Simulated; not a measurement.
# Preparing Sr2MgMoO6 (I4/m) as a host crystal, part 2 of 4

Before any defect goes in: Sr2MgMoO6 (I4/m) at rest, and how it screens a charge.

Plane-wave PAW DFT, LDA; relaxation of the host's cell and atoms; PAW set soft_1 (the session's first sound run).

So far: Set-up; Host cell relaxation.

## (3) Dielectric tensors of the host

The response to a uniform electric field gives the electronic dielectric tensor.

This step: plane-wave PAW DFPT, PBEsol; dielectric tensors, Born charges and zone-centre modes of the host; PAW set soft_1.

Contents of eps/input.yaml:

```yaml
crystal:
  lattice:
    - [-2.7338298933, 2.7338298933, 3.935025587]
    - [2.7338298933, -2.7338298933, 3.935025587]
    - [2.7338298933, 2.7338298933, -3.935025587]
  atoms:
    - { symbol: Sr, position: [0.75, 0.25, 0.5] }
    - { symbol: Sr, position: [0.25, 0.75, 0.5] }
    - { symbol: Mg, position: [0.5, 0.5, 0.0] }
    - { symbol: Mo, position: [0.0, 0.0, 0.0] }
    - { symbol: O, position: [0.757886136, 0.757886136, 0.0] }
    - { symbol: O, position: [0.242113864, 0.242113864, 0.0] }
    - { symbol: O, position: [0.8001777658, 0.7161880934, 0.5163658592] }
    - { symbol: O, position: [0.1998222342, 0.2838119066, 0.4836341408] }
    - { symbol: O, position: [0.7161880934, 0.1998222342, 0.9160103275] }
    - { symbol: O, position: [0.2838119066, 0.8001777658, 0.0839896725] }
basis:
  ecutwfc: 420
hamiltonian:
  xc: pbesol
  pseudopotentials: { kind: paw, paw: { folder: soft_1 }, xc_functional: pbe }
kpoints:
  mp_grid: { grid: [6, 6, 6] }
scf:
  occupations: { method: fixed }
  max_iter: 100
phonons:
  method: dfpt
  dielectric: true
  rigid_motions: translations
```

Command:

```console
$ dft run input.yaml --threads 4 --pin off --max-ram 15073MiB --backend cpu --events-out ev --progress --plain --runs-dir out
```

Numbers of over 12 decimals in the logs are rounded to 6 here.

What it wrote:

```text
[...]
Crystal: 10 atoms, lattice volume = 117.639 Å³
Basis set: ecut = 420 eV, 2293 PW (Γ), exchange–correlation on 80×80×80 points (8 copies of the dense FFT grid, shifted against one another)
Bands: 50, of which v1, the nominal top of the filled ones, is band 40 counted from 1 (39 counted from 0)
Symmetry: 8 space group operations
k-points: 112 of 216 (irreducible under 1 space group operation, time reversal used)
[...]
SCF iter   1: F=—  HF=-17177.883394 eV  |F-HF|=—  |Δ(HF+E_count)|=         —  Δρ=1.03e-1  dr2=2.64e1  ethr=3.10e-3  ⟨swp⟩=6.8  Hψ=24568  notcnv=0  defer=789
[...]
SCF iter  13: F=-17171.009452 eV  HF=-17171.009452 eV  |F-HF|=1.82e-11  |Δ(HF+E_count)|=  1.35e-10  Δρ=1.67e-7  dr2=2.59e-11  ethr=1.00e-12  ⟨swp⟩=17.5  Hψ=46963  notcnv=0
SCF 1 converged in 13 iterations: F = -17171.009452 eV  dr2 = 2.59e-11
[...]
NSCF: frozen V_eff on 4 k-points
DFPT response loops at Γ: preconditioner auto → Resta (q_TF=auto, 2.558 Å⁻¹)  ε∞=5.1 (no band partly filled); β = 1.00, the filter's whole step (`scf.mixing.beta` (0.50) is not read by the response loops at its default; [...]
── the response to a field inside a basis, on 6×6×6 k-points: an SCF that follows is theirs, and a resumed run solves both again ──
Bands: 41, of which v1, the nominal top of the filled ones, is band 40 counted from 1 (39 counted from 0)
k-points: 35 of 216
[...]
Eigensolver: Dense (35 Hₖ)
SCF iter   1: F=—  HF=-17170.853730 eV  |F-HF|=—  |Δ(HF+E_count)|=         —  Δρ=5.11e-4  dr2=6.97e-5  ethr=1.00e-1
[...]
SCF iter   5: F=-17170.853805 eV  HF=-17170.853805 eV  |F-HF|=5.90e-9  |Δ(HF+E_count)|=   9.88e-8  Δρ=6.14e-6  dr2=4.49e-8  ethr=5.90e-10
SCF 1 converged in 5 iterations: F = -17170.853805 eV  dr2 = 4.49e-8
[...]
SCF converged after 13 iterations
Free energy (F): -17171.009452 eV
[...]
Internal energy: -17171.009452 eV  (E = F + TS)
E sigma→0 (E₀):  -17171.009452 eV
Fermi energy:    9.622919 eV
[...]
--- Band table (eV; the first three rows and the last of 112) ---
[...]
[... further k-points left out ...]
--- Phonons (Γ-DFPT): 11 representative perturbations + reference, on 112 of 216 k-points (Σ response iterations 44) ---
  k mesh reduced under 1 symmetry operation, with k and −k counted as one. Each operation leaves every solved perturbation unchanged. A smaller set is not considered because the run solves the response to a homogeneous field
  ASR residual: 2.171e-4 → 0.000e0 eV/Å²; symmetrization residual: 5.685e-6 eV/Å²
  ASR residual per site (eV/Å²): 2.17e-4 2.17e-4 1.93e-5 2.36e-5 1.01e-5 1.01e-5 1.19e-4 1.19e-4 1.19e-4 1.19e-4
  Γ frequencies (cm⁻¹): 0.00 0.00 0.00 44.07 44.07 146.06 146.06 146.68 146.68 154.02 181.11 188.46 241.89 241.89 271.91 310.03 310.03 314.25 395.66 405.52 405.52 444.38 444.38 444.44 596.46 604.28 654.06 654.06 656.51 838.59
  ε∞ (high-frequency dielectric tensor):
        4.872258     0.000000     0.000000
        0.000000     4.872258     0.000000
        0.000000     0.000000     4.931720
  ε⁰ (static dielectric tensor: ions relaxed, cell fixed):
       22.909726     0.000000    -0.000000
        0.000000    22.909726     0.000000
       -0.000000     0.000000    19.230928
  ε⁰ − ε∞ (ionic part):
       18.037468     0.000000    -0.000000
        0.000000    18.037468     0.000000
       -0.000000     0.000000    14.299208
  softest optical mode at Γ: 44.07 cm⁻¹; the repairs (sum rule, projections) moved no ω² at Γ by more than (2.25 cm⁻¹)²
  Born effective charges Z* (e; rows j = field, columns β = displacement):
    site 0:
         2.51360   -0.10198    0.00000
         0.10198    2.51360    0.00000
        -0.00000    0.00000    2.69985
    site 1:
         2.51360   -0.10198    0.00000
         0.10198    2.51360   -0.00000
        -0.00000    0.00000    2.69985
    site 2:
         2.86810    0.24476    0.00000
        -0.24476    2.86810   -0.00000
        -0.00000    0.00000    2.88423
    site 3:
         6.99695    0.07874    0.00000
        -0.07874    6.99695    0.00000
         0.00000    0.00000    6.98988
    site 4:
        -1.85404   -0.08424    0.00000
         0.08424   -1.85404   -0.00000
        -0.00000   -0.00000   -3.76962
    site 5:
        -1.85404   -0.08424    0.00000
         0.08424   -1.85404   -0.00000
        -0.00000    0.00000   -3.76962
    site 6:
        -3.29860   -0.92815    0.00000
        -0.95262   -2.29348   -0.00000
         0.00000    0.00000   -1.93364
    site 7:
        -3.29860   -0.92815    0.00000
        -0.95262   -2.29348   -0.00000
        -0.00000    0.00000   -1.93364
    site 8:
        -2.29348    0.95262   -0.00000
         0.92815   -3.29860   -0.00000
         0.00000   -0.00000   -1.93364
    site 9:
        -2.29348    0.95262   -0.00000
         0.92815   -3.29860    0.00000
        -0.00000    0.00000   -1.93364
  Z* charge neutrality: 8.292e-3 e pre-enforcement
  solved inside a basis spanned on kpoints, on 6×6×6 k-points, its susceptibility summed on 8×8×10: ε∞ is read to err by 1.8e-2, Z* by 3.2e-2 e (field_mesh: kpoints solves on kpoints); Z* is corrected for what the basis lacks
  optical modes at Γ without the LO–TO term, one row a degenerate level:
      ω (cm⁻¹)  modes    IR ((D/Å)²/amu)
         44.07      2             0.0000
[...]
optical modes at Γ + LO–TO along q̂ = [1.0000, 0.0000, 0.0000]:
      ω (cm⁻¹)  modes    IR ((D/Å)²/amu)
[...]
optical modes at Γ + LO–TO along q̂ = [0.0000, 1.0000, 0.0000]:
      ω (cm⁻¹)  modes    IR ((D/Å)²/amu)
[...]
optical modes at Γ + LO–TO along q̂ = [0.0000, 0.0000, 1.0000]:
      ω (cm⁻¹)  modes    IR ((D/Å)²/amu)
[...]
271.91      1             0.0000
        310.03      2            69.1976
        394.87      1             0.0871
        405.52      2             5.6160
        444.38      2             0.0000
        444.44      1             0.0000
        475.58      1            18.7863
        596.46      1             0.0000
        604.28      1             0.0000
        654.06      2            67.5675
        783.53      1            66.7692
        838.59      1             0.0000
```

The job ended after 6 min (4 threads of Arm Neoverse V2, shared host; peak memory 2.7 GiB; 23 min of CPU time).

Reading the cycles: dr2 is the Hartree energy of the density residual (eV), the measure of convergence; HF is the Harris–Foulkes estimate of the energy, which meets the free energy F at convergence.

Electronic dielectric tensor:

```
4.87 0.00 0.00
0.00 4.87 0.00
0.00 0.00 4.93
```

Static dielectric tensor:

```
22.91  0.00  0.00
 0.00 22.91  0.00
 0.00  0.00 19.23
```

The principal values of the electronic dielectric tensor are 4.87, 4.87 and 4.93. The principal values of the static dielectric tensor are 19.23, 22.91 and 22.91.

## (4) Primitive cell on a dense mesh

A dense mesh gives the host's converged energy, against which the supercell's sampling is tested.

This step: plane-wave PAW DFT, LDA; single point of the host's primitive cell on a dense mesh; PAW set soft_1.

dense/input.yaml, as its differences from eps/input.yaml of step 3:

```diff
@@ -18,13 +18,10 @@
   ecutwfc: 420
+  xc_grid: 2
 hamiltonian:
-  xc: pbesol
+  xc: lda
   pseudopotentials: { kind: paw, paw: { folder: soft_1 }, xc_functional: pbe }
 kpoints:
-  mp_grid: { grid: [6, 6, 6] }
+  mp_grid: { grid: [7, 7, 7] }
 scf:
-  occupations: { method: fixed }
-  max_iter: 100
-phonons:
-  method: dfpt
-  dielectric: true
-  rigid_motions: translations
+  occupations: { method: fermi_dirac, width: 0.01 }
+  max_iter: 80
```

What it wrote:

```text
[...]
Crystal: 10 atoms, lattice volume = 117.639 Å³
Basis set: ecut = 420 eV, 2293 PW (Γ), exchange–correlation on 80×80×80 points (8 copies of the dense FFT grid, shifted against one another)
Bands: 50, of which v1, the nominal top of the filled ones, is band 40 counted from 1 (39 counted from 0)
Symmetry: 8 space group operations
[...]
k-points: 52 of 343
[...]
SCF iter   1: F=—  HF=-16984.673796 eV  |F-HF|=—  |Δ(HF+E_count)|=         —  Δρ=1.03e-1  dr2=2.64e1  ethr=3.10e-3  ⟨swp⟩=9.4  Hψ=14076  notcnv=0  defer=2
[...]
SCF iter   9: F=-16977.510125 eV  HF=-16977.510125 eV  |F-HF|=2.30e-8  |Δ(HF+E_count)|=   7.67e-7  Δρ=3.42e-6  dr2=2.74e-8  ethr=1.47e-10  ⟨swp⟩=2.3  Hψ=7450  notcnv=0
SCF 1 converged in 9 iterations: F = -16977.510125 eV  dr2 = 2.74e-8
[...]
SCF converged after 9 iterations
Free energy (F): -16977.510125 eV
[...]
Internal energy: -16977.510125 eV  (E = F + TS)
E sigma→0 (E₀):  -16977.510125 eV
Fermi energy:    10.547818 eV
[...]
```

Elapsed: 4.4 s, on 4 threads; peak memory 0.56 GiB; 17 s of CPU time.

## (5) Self-consistent run

This step: plane-wave PAW DFT, LDA; single point of the defect-free supercell, a test of its k-points; PAW set soft_1.

System of this step: Sr2MgMoO6 (I4/m). It takes space group I4/m (No. 87, tetragonal). Conventional cell: a = 5.468 Å, b = 5.468 Å, c = 7.870 Å, α = 90.00°, β = 90.00°, γ = 90.00°. Nearest to Sr lie 12 O at 2.54 to 3.00 Å. Nearest to Mg lie 6 O at 2.02 to 2.03 Å. Mo has 6 O at 1.90 to 1.91 Å nearest. Nearest to O lie 1 Mo at 1.91 Å and 1 Mg at 2.03 Å and 4 Sr at 2.73 Å. Nearest to O lie 1 Mo at 1.90 Å and 1 Mg at 2.02 Å and 4 Sr at 2.54 to 3.00 Å. Farther neighbours and most contacts between anions are not listed.

Contents of pristine.sampling/input.yaml:

```yaml
crystal:
  lattice:
    - [5.4676597866, 5.4676597866, 0.0]
    - [-5.4676597866, 5.4676597866, 0.0]
    - [0.0, 0.0, 7.8700511741]
  atoms:
    - { symbol: Sr, position: [0.25, 0.25, 0.25] }
    - { symbol: Sr, position: [0.25, 0.75, 0.75] }
    - { symbol: Sr, position: [0.75, 0.25, 0.75] }
    - { symbol: Sr, position: [0.75, 0.75, 0.25] }
    - { symbol: Sr, position: [0.25, 0.25, 0.75] }
    - { symbol: Sr, position: [0.25, 0.75, 0.25] }
    - { symbol: Sr, position: [0.75, 0.25, 0.25] }
    - { symbol: Sr, position: [0.75, 0.75, 0.75] }
    - { symbol: Mg, position: [0.0, 0.0, 0.5] }
    - { symbol: Mg, position: [0.0, 0.5, 0.0] }
    - { symbol: Mg, position: [0.5, 0.0, 0.0] }
    - { symbol: Mg, position: [0.5, 0.5, 0.5] }
    - { symbol: Mo, position: [0.0, 0.0, 0.0] }
    - { symbol: Mo, position: [0.0, 0.5, 0.5] }
    - { symbol: Mo, position: [0.5, 0.0, 0.5] }
    - { symbol: Mo, position: [0.5, 0.5, 0.0] }
    - { symbol: O, position: [0.0, 0.0, 0.757886136] }
    - { symbol: O, position: [0.0, 0.5, 0.257886136] }
    - { symbol: O, position: [0.5, 0.0, 0.257886136] }
    - { symbol: O, position: [0.5, 0.5, 0.757886136] }
    - { symbol: O, position: [0.0, 0.0, 0.242113864] }
    - { symbol: O, position: [0.0, 0.5, 0.742113864] }
    - { symbol: O, position: [0.5, 0.0, 0.742113864] }
    - { symbol: O, position: [0.5, 0.5, 0.242113864] }
    - { symbol: O, position: [0.2581829296, 0.0419948362, 0.5] }
    - { symbol: O, position: [0.2581829296, 0.5419948362, 0.0] }
    - { symbol: O, position: [0.7581829296, 0.0419948362, 0.0] }
    - { symbol: O, position: [0.7581829296, 0.5419948362, 0.5] }
    - { symbol: O, position: [0.2418170704, 0.4580051638, 0.5] }
    - { symbol: O, position: [0.2418170704, 0.9580051638, 0.0] }
    - { symbol: O, position: [0.7418170704, 0.4580051638, 0.0] }
    - { symbol: O, position: [0.7418170704, 0.9580051638, 0.5] }
    - { symbol: O, position: [0.4580051638, 0.2581829296, 0.0] }
    - { symbol: O, position: [0.4580051638, 0.7581829296, 0.5] }
    - { symbol: O, position: [0.9580051638, 0.2581829296, 0.5] }
    - { symbol: O, position: [0.9580051638, 0.7581829296, 0.0] }
    - { symbol: O, position: [0.0419948362, 0.2418170704, 0.0] }
    - { symbol: O, position: [0.0419948362, 0.7418170704, 0.5] }
    - { symbol: O, position: [0.5419948362, 0.2418170704, 0.5] }
    - { symbol: O, position: [0.5419948362, 0.7418170704, 0.0] }
basis:
  ecutwfc: 420
  xc_grid: 2
hamiltonian:
  xc: lda
  pseudopotentials: { kind: paw, paw: { folder: soft_1 }, xc_functional: pbe }
kpoints:
  mp_grid: { grid: [1, 1, 1] }
scf:
  occupations: { method: fermi_dirac, width: 0.01 }
  max_iter: 80
```

What it wrote:

```text
[...]
Crystal: 40 atoms, lattice volume = 470.555 Å³
Basis set: ecut = 420 eV, 9167 PW (Γ), exchange–correlation on 108×108×108 points (8 copies of the dense FFT grid, shifted against one another)
Bands: 200, of which v1, the nominal top of the filled ones, is band 160 counted from 1 (159 counted from 0)
Symmetry: 32 space group operations
[...]
k-points: 1
[...]
SCF iter   1: F=—  HF=-67937.785235 eV  |F-HF|=—  |Δ(HF+E_count)|=         —  Δρ=1.04e-1  dr2=1.07e2  ethr=3.10e-3  ⟨swp⟩=8.0  Hψ=1069  notcnv=0  defer=16
[...]
SCF iter   9: F=-67908.700355 eV  HF=-67908.700355 eV  |F-HF|=1.65e-8  |Δ(HF+E_count)|=   2.67e-6  Δρ=2.50e-6  dr2=2.36e-8  ethr=1.47e-10  ⟨swp⟩=2.0  Hψ=520  notcnv=0
SCF 1 converged in 9 iterations: F = -67908.700355 eV  dr2 = 2.36e-8
[...]
SCF converged after 9 iterations
Free energy (F): -67908.700355 eV
[...]
Internal energy: -67908.700355 eV  (E = F + TS)
E sigma→0 (E₀):  -67908.700355 eV
Fermi energy:    10.540064 eV
[...]
```

Elapsed: 2 s, on 4 threads; peak memory 0.56 GiB.

Numbers from this step:

| Quantity | Value |
| --- | --- |
| energy over dense mesh | 0.03350 eV/atom |

[end of part 2 of 4]

[Logs are printed without paths, hosts, clocks, repeated set-up lines and the standing remarks that a program may print on its own settings, such as how far it seeks lower states.]

[Hosts, paths, dates, database ids (printed as entryN), source tags and the programs' standing remarks are cut or masked in the printed files.]

[Runs of the host that timed out are not shown.]

[For some hosts the program warned that the k-mesh of the response run may be too coarse for force constants and the static dielectric constant; such warnings are not always shown.]
